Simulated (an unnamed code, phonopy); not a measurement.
# Grüneisen parameters and expansion of Be2C (Fm-3m), part 4 of 4

Aim: how the vibrations of Be2C shift with volume, and the expansion that follows.

Measurements to reproduce:
- heat capacity C_P per formula unit 43.3 J/mol/K near room temperature (given in “High-Throughput Prediction of Finite-Temperature Properties using the Quasi-Harmonic Approximation”, 2016, arXiv:1603.06924)

unnamed code; DFT PBE, scalar-relativistic, plane waves, PAW.

So far. Step 13 (Phonons, V/V0 0.97): No mode is imaginary beyond numerical noise at the solved wavevectors. The highest zone-centre mode (no LO–TO term) moved by +3.7 % for a volume change of -3.0 %. Step 14 (A cell at another volume, V/V0 1.05): The run ends at a pressure of -9.04 GPa.

The database entry behind the starting cell differs from later determinations by our own check (0.1 to 0.3 % short, probably kX units), so it need not match the best structure at ambient conditions.

**15. Phonons, V/V0 1.05**

The same q-mesh and k-mesh are kept at every volume, so that much of their error can cancel in the differences.

File input.yaml:

```yaml
crystal:
  lattice:
    - [0.0, 2.1997257721, 2.1997257721]
    - [2.1997257721, 0.0, 2.1997257721]
    - [2.1997257721, 2.1997257721, 0.0]
  atoms:
    - { symbol: Be, position: [0.25, 0.25, 0.25] }
    - { symbol: Be, position: [0.75, 0.75, 0.75] }
    - { symbol: C, position: [0.0, 0.0, 0.0] }
kpoints:
  mp_grid: { grid: [12, 12, 12] }
hamiltonian:
  xc: pbe
scf:
  occupations: { method: fixed }
output:
  eigenvalues: true
phonons:
  method: dfpt
  dielectric: true
  rigid_motions: translations
  qmesh: [4, 4, 4]
  temperatures: { t_max: 1000, t_step: 50 }
  qpath:
    path:
      - [[0.0, 0.0, 0.0], [0.5, 0.0, 0.5], [0.625, 0.25, 0.625]]
      - [[0.375, 0.375, 0.75], [0.0, 0.0, 0.0], [0.5, 0.5, 0.5], [0.5, 0.25, 0.75], [0.5, 0.0, 0.5]]
    npoints: 10
```

The run is started by

```console
$ dft run input.yaml --threads 4 --pin off --max-ram 8192MiB --backend cpu --events-out ev --progress --plain --runs-dir out
```

Numbers of over 12 decimals in the logs are rounded to 6 here.

The program printed:

```text
[...]
Crystal: 3 atoms, lattice volume = 21.288 Å³
Basis set: ecut = 420 eV, 411 PW (Γ), exchange–correlation on 48×48×48 points (8 copies of the dense FFT grid, shifted against one another)
Bands: 8, of which v1, the nominal top of the filled ones, is band 4 counted from 1 (3 counted from 0)
Symmetry: 48 space group operations
[...]
ω (cm⁻¹)  modes    IR ((D/Å)²/amu)
[...]
880.02      1            31.2774
  optical modes at Γ + LO–TO along q̂ = [0.0000, 0.0000, 1.0000]:
      ω (cm⁻¹)  modes    IR ((D/Å)²/amu)
        577.65      2            62.5548
        655.81      3             0.0000
        880.02      1            31.2774
--- Phonons (arbitrary-q DFPT): 8 irreducible q on the 4×4×4 mesh ---
[...]
interpolated dispersion: 63 rows × 9 modes
[...]
[key lines of the parts left out:]
SCF converged after 6 iterations
Free energy (F): -437.142674 eV
Fermi energy:    9.038799 eV
```

Wall time 62 s (4 threads of Arm Neoverse V1, shared host); peak memory 1.1 GiB.

LO-TO term included. Phonon branches along the path, in cm⁻¹:

| point | branch 1 | branch 2 | branch 3 | branch 4 | branch 5 | branch 6 | branch 7 | branch 8 | branch 9 |
| --- | --- | --- | --- | --- | --- | --- | --- | --- | --- |
| Γ | 0 | 0 | 0 | 578 | 578 | 656 | 656 | 656 | 880 |
| halfway | 267 | 267 | 511 | 537 | 591 | 591 | 656 | 656 | 905 |
| X | 362 | 362 | 381 | 577 | 577 | 669 | 669 | 730 | 919 |
| halfway | 367 | 375 | 398 | 570 | 607 | 666 | 666 | 726 | 896 |
| U | 368 | 408 | 446 | 551 | 636 | 655 | 688 | 710 | 842 |
| jump to K | 368 | 408 | 446 | 551 | 636 | 655 | 688 | 710 | 842 |
| halfway | 291 | 379 | 461 | 551 | 606 | 608 | 620 | 679 | 854 |
| Γ | 0 | 0 | 0 | 578 | 578 | 656 | 656 | 656 | 880 |
| halfway | 285 | 285 | 399 | 591 | 591 | 613 | 613 | 664 | 867 |
| L | 407 | 407 | 564 | 564 | 574 | 602 | 602 | 754 | 765 |
| halfway | 400 | 417 | 509 | 564 | 594 | 597 | 682 | 743 | 787 |
| W | 346 | 403 | 539 | 539 | 605 | 678 | 678 | 759 | 786 |
| halfway | 352 | 395 | 422 | 593 | 605 | 639 | 691 | 720 | 873 |
| X | 362 | 362 | 381 | 577 | 577 | 669 | 669 | 730 | 919 |

The phonon branches as a text plot (rows in cm⁻¹):

```
    901 |  *************                                      ***
    863 |**             **      **************               *
    824 |                 ******              **            *
    786 |                                       *  *********
    748 |            **                          ***********   **
    709 |         ***  *********               **      **   ***
    671 |****************** *   ***************      **  ***  ***
    633 | **     *      **********  **   ***       **  **   ***
    594 |***************    *  **********************************
    556 |      *       ****  ** *              *************
    518 |      *           **  *              *    ******* *
    479 |       *          * ** *                           *
    441 |    **  *       ****  *             *               *
    403 |         *** *****      *          *  *****************
    364 |         ************* *             *         *********
    326 |   *    *             * ***       * *
    288 |       *               *           *
    249 |      *                 ***      **
    211 |  * **                     *
    173 |   *                     ***    **
    134 |  *                        *    *
     96 | *                          *  *
     58 | *                          *  *
     19 |*                            **
         Γ           X  U|K            Γ         L        W     X
```

No mode is imaginary beyond numerical noise at the solved wavevectors. The highest zone-centre mode (no LO–TO term) moved by -5.7 % for a volume change of +5.0 %.

**16. Mode Grüneisen parameters**

This step: DFT PBE, scalar-relativistic, plane waves, PAW (phonopy 4.10.0).

This step gave:

```yaml
share_of_modes_with_a_negative_grueneisen_parameter: 0
```

Mean Grüneisen, by row:

| T (K) | heat-capacity-weighted mean | root mean square |
| --- | --- | --- |
| 50 | 1.181 | 1.224 |
| 100 | 1.305 | 1.349 |
| 200 | 1.323 | 1.358 |
| 300 | 1.312 | 1.346 |
| 500 | 1.301 | 1.333 |
| 800 | 1.295 | 1.328 |

The mean mode Grueneisen parameter by wavenumber:

| wavenumber (cm⁻¹) | mean mode Grueneisen parameter |
| --- | --- |
| 16 | - |
| 48 | - |
| 80 | 1.07 |
| 112 | 1.14 |
| 144 | 1.27 |
| 176 | 1.04 |
| 208 | 1.27 |
| 240 | 1.16 |
| 272 | 1.19 |
| 305 | 1.22 |
| 337 | 1.23 |
| 369 | 1.35 |
| 401 | 1.54 |
| 433 | 1.33 |
| 465 | 1.29 |
| 497 | 1.39 |
| 529 | 1.31 |
| 561 | 1.26 |
| 593 | 1.18 |
| 625 | 1.29 |
| 657 | 1.48 |
| 689 | 1.43 |
| 721 | 1.28 |
| 753 | 1.1 |
| 786 | 1.02 |
| 818 | 0.984 |
| 850 | 1.01 |
| 882 | 0.987 |
| 914 | 0.993 |
| 946 | 0.929 |

Volume series, by row:

| V/V0 | V (Å³/atom) | pressure (GPa) | E - E0 (meV/atom) | gap (eV) | zero-point energy (meV/atom) | lowest on the path (cm⁻¹) | highest at Gamma without the LO-TO term (cm⁻¹) |
| --- | --- | --- | --- | --- | --- | --- | --- |
| 0.97 | 6.555 | 6.478 | 4.004 | 1.184 | 118.4 | 0 | 721.4 |
| 0.985 | 6.657 | 3.126 | 0.999 | 1.177 | 116.1 | 0 | 708.3 |
| 1 | 6.758 | -0.004 | 0 | 1.171 | 113.9 | 0 | 695.7 |
| 1.015 | 6.859 | -2.93 | 0.941 | 1.164 | 111.8 | 0 | 683.4 |
| 1.03 | 6.961 | -5.67 | 3.696 | 1.157 | 109.7 | 0 | 671.4 |
| 1.05 | 7.096 | -9.043 | 9.912 | 1.148 | 106.9 | 0 | 655.8 |

The optical frequency at Gamma without the LO-TO term by V/V0:

| V/V0 | mode 4 (cm⁻¹) | mode 7 (cm⁻¹) |
| --- | --- | --- |
| 0.9700 | 670 | 721 |
| 0.9850 | 652 | 708 |
| 1.0000 | 634 | 696 |
| 1.0150 | 617 | 683 |
| 1.0300 | 600 | 671 |
| 1.0500 | 578 | 656 |

Grüneisen at points, by row:

| point | branch | frequency (cm⁻¹) | mode Grüneisen parameter |
| --- | --- | --- | --- |
| Γ | 4 | 634.3 | 1.84 |
| Γ | 6 | 695.7 | 1.2 |
| Γ | 9 | 927.5 | 1.06 |
| X | 1 | 398.6 | 1.87 |
| X | 3 | 416.1 | 1.73 |
| X | 4 | 604.5 | 0.85 |
| X | 6 | 722.7 | 1.61 |
| X | 8 | 771.5 | 1.1 |
| X | 9 | 956.1 | 0.81 |
| U | 1 | 402.9 | 1.77 |
| U | 2 | 444.1 | 1.69 |
| U | 3 | 482.9 | 1.57 |
| U | 4 | 574.4 | 0.78 |
| U | 5 | 692.5 | 1.65 |
| U | 6 | 711 | 1.67 |
| U | 7 | 713 | 0.75 |
| U | 8 | 750.5 | 1.13 |
| U | 9 | 880.9 | 0.93 |
| K | 1 | 402.9 | 1.77 |
| K | 2 | 444.1 | 1.69 |
| K | 3 | 482.9 | 1.57 |
| K | 4 | 574.4 | 0.78 |
| K | 5 | 692.5 | 1.65 |
| K | 6 | 711 | 1.67 |
| K | 7 | 713 | 0.75 |
| K | 8 | 750.5 | 1.13 |
| K | 9 | 880.9 | 0.93 |
| L | 1 | 419 | 0.59 |
| L | 3 | 600.9 | 1.29 |
| L | 5 | 621.7 | 1.57 |
| L | 6 | 662 | 1.86 |
| L | 8 | 789.7 | 0.94 |
| L | 9 | 797 | 0.84 |
| W | 1 | 381.5 | 1.94 |
| W | 2 | 438.1 | 1.66 |
| W | 3 | 575.1 | 1.25 |
| W | 5 | 647.4 | 1.25 |
| W | 6 | 719.9 | 1.26 |
| W | 8 | 800.3 | 1.15 |
| W | 9 | 823.4 | 0.96 |

**17. Quasi-harmonic fit by phonopy**

Numbers from this step:

```yaml
volume_expansion_coefficient_at_300_k: 22.56 1e-6/K
isothermal_bulk_modulus_at_300_k: 191.4 GPa
c_p_at_300_k: 13.40 J/mol-atom/K
grueneisen_parameter_at_300_k: 1.348
```

Energy (each curve on its own zero) against volume; values in meV/atom:

| volume (Å³/atom) | static | F at 0 K | F at 300 K | F at 1300 K |
| --- | --- | --- | --- | --- |
| 6.555 | 4 | 9.58 | 10.3 | 21.3 |
| 6.657 | 1 | 4.33 | 4.79 | 11.5 |
| 6.758 | 0 | 1.13 | 1.31 | 3.77 |
| 6.859 | 0.94 | -0.08 | -0.19 | -2.05 |
| 6.961 | 3.7 | 0.56 | 0.14 | -6.08 |
| 7.096 | 9.91 | 4.03 | 3.18 | -8.93 |

Phonopy-qha, vinet fit of F(V) at each temperature; no electronic free energy. Qha vinet, by row:

| T (K) | fitted volume (Å³/atom) | alpha_V (1e-6/K) | B_T (GPa) | C_P (J/mol-atom/K) | Grueneisen |
| --- | --- | --- | --- | --- | --- |
| 100 | 6.875 | 2.01 | 194.5 | 1.122 | 1.456 |
| 150 | 6.876 | 6.56 | 194.2 | 3.809 | 1.382 |
| 200 | 6.88 | 12.36 | 193.5 | 7.278 | 1.362 |
| 250 | 6.885 | 17.89 | 192.5 | 10.6 | 1.353 |
| 300 | 6.892 | 22.56 | 191.4 | 13.4 | 1.348 |
| 350 | 6.9 | 26.34 | 190.2 | 15.65 | 1.346 |
| 400 | 6.91 | 29.37 | 188.8 | 17.43 | 1.344 |
| 450 | 6.92 | 31.81 | 187.4 | 18.84 | 1.344 |
| 500 | 6.932 | 33.82 | 186 | 19.97 | 1.345 |
| 550 | 6.944 | 35.5 | 184.5 | 20.89 | 1.346 |
| 600 | 6.957 | 36.93 | 183 | 21.64 | 1.348 |
| 650 | 6.97 | 38.18 | 181.5 | 22.27 | 1.35 |
| 700 | 6.983 | 39.28 | 179.9 | 22.81 | 1.352 |
| 750 | 6.997 | 40.28 | 178.4 | 23.27 | 1.355 |
| 800 | 7.011 | 41.2 | 176.8 | 23.67 | 1.358 |

Volume expansion coefficient, phonopy-qha, Vinet against temperature:

| temperature (K) | volume expansion coefficient, phonopy-qha, Vinet (1e-6/K) |
| --- | --- |
| 75 | 0.75 |
| 100 | 2.01 |
| 125 | 4 |
| 150 | 6.56 |
| 175 | 9.42 |
| 200 | 12.4 |
| 225 | 15.2 |
| 250 | 17.9 |
| 275 | 20.3 |
| 300 | 22.6 |
| 325 | 24.6 |
| 350 | 26.3 |
| 375 | 27.9 |
| 400 | 29.4 |
| 425 | 30.6 |
| 475 | 32.9 |
| 500 | 33.8 |
| 525 | 34.7 |
| 550 | 35.5 |
| 575 | 36.2 |
| 600 | 36.9 |
| 625 | 37.6 |
| 650 | 38.2 |
| 675 | 38.7 |
| 700 | 39.3 |
| 725 | 39.8 |
| 750 | 40.3 |
| 775 | 40.8 |
| 800 | 41.2 |
| 825 | 41.6 |

The fit gives a volume expansion of 22.6 × 10⁻⁶/K at 300 K.

**18. What came out**

| Property | Result |
| --- | --- |
| volume expansion coefficient at 300 K | 22.56 1e-6/K |
| isothermal bulk modulus at 300 K | 191.4 GPa |
| C_P at 300 K | 13.40 J/mol-atom/K |
| Grüneisen parameter at 300 K | 1.348 |
| mean mode Grüneisen parameter at 300 K | 1.31 |

**Reading.** Near room temperature Be2C expands by 22.6 × 10⁻⁶/K in volume by PBE, with C_P = 13.4 J/(mol K) per mole of atoms and B_T = 191 GPa. The table stops at 825 K because beyond it the fitted volume comes within 1 % of the largest computed cell, where the fit loses its support. C_P at room temperature is 54 % of the classical 3R an atom, so the stiffest modes are still partly frozen out. A measured heat capacity per formula unit near room temperature is 43.3 J/mol/K (arXiv:1603.06924); the calculated 40.2 J/mol/K differs by -7 %. The heat-capacity-weighted Grüneisen parameter goes from 1.18 at 50 K to 1.29 at 800 K. Weighting γ by the density of states and each mode's heat capacity at 300 K, modes below 320 cm⁻¹ give about 5 % of the sum of γC that drives the expansion, those up to 640 cm⁻¹ 58 % and the rest 36 %. Among the labelled points γ is largest for branch 1 at W (382 cm⁻¹, 1.9) and smallest for branch 1 at L (419 cm⁻¹, 0.59). The interpolation has no quadrupole term, so branches near the zone centre are less sure, since this crystal has sites that are not centres of inversion.

[Logs are printed without paths, hosts, clocks, repeated set-up lines and the standing remarks that a program may print on its own settings, such as how far it seeks lower states.]

[Hosts, paths, dates, database ids (printed as entryN), source tags and the programs' standing remarks are cut or masked in the printed files.]

[A step with changed settings may run another functional than the one named; its input shows which.]

[Of the runs on displaced cells, only some may be shown.]
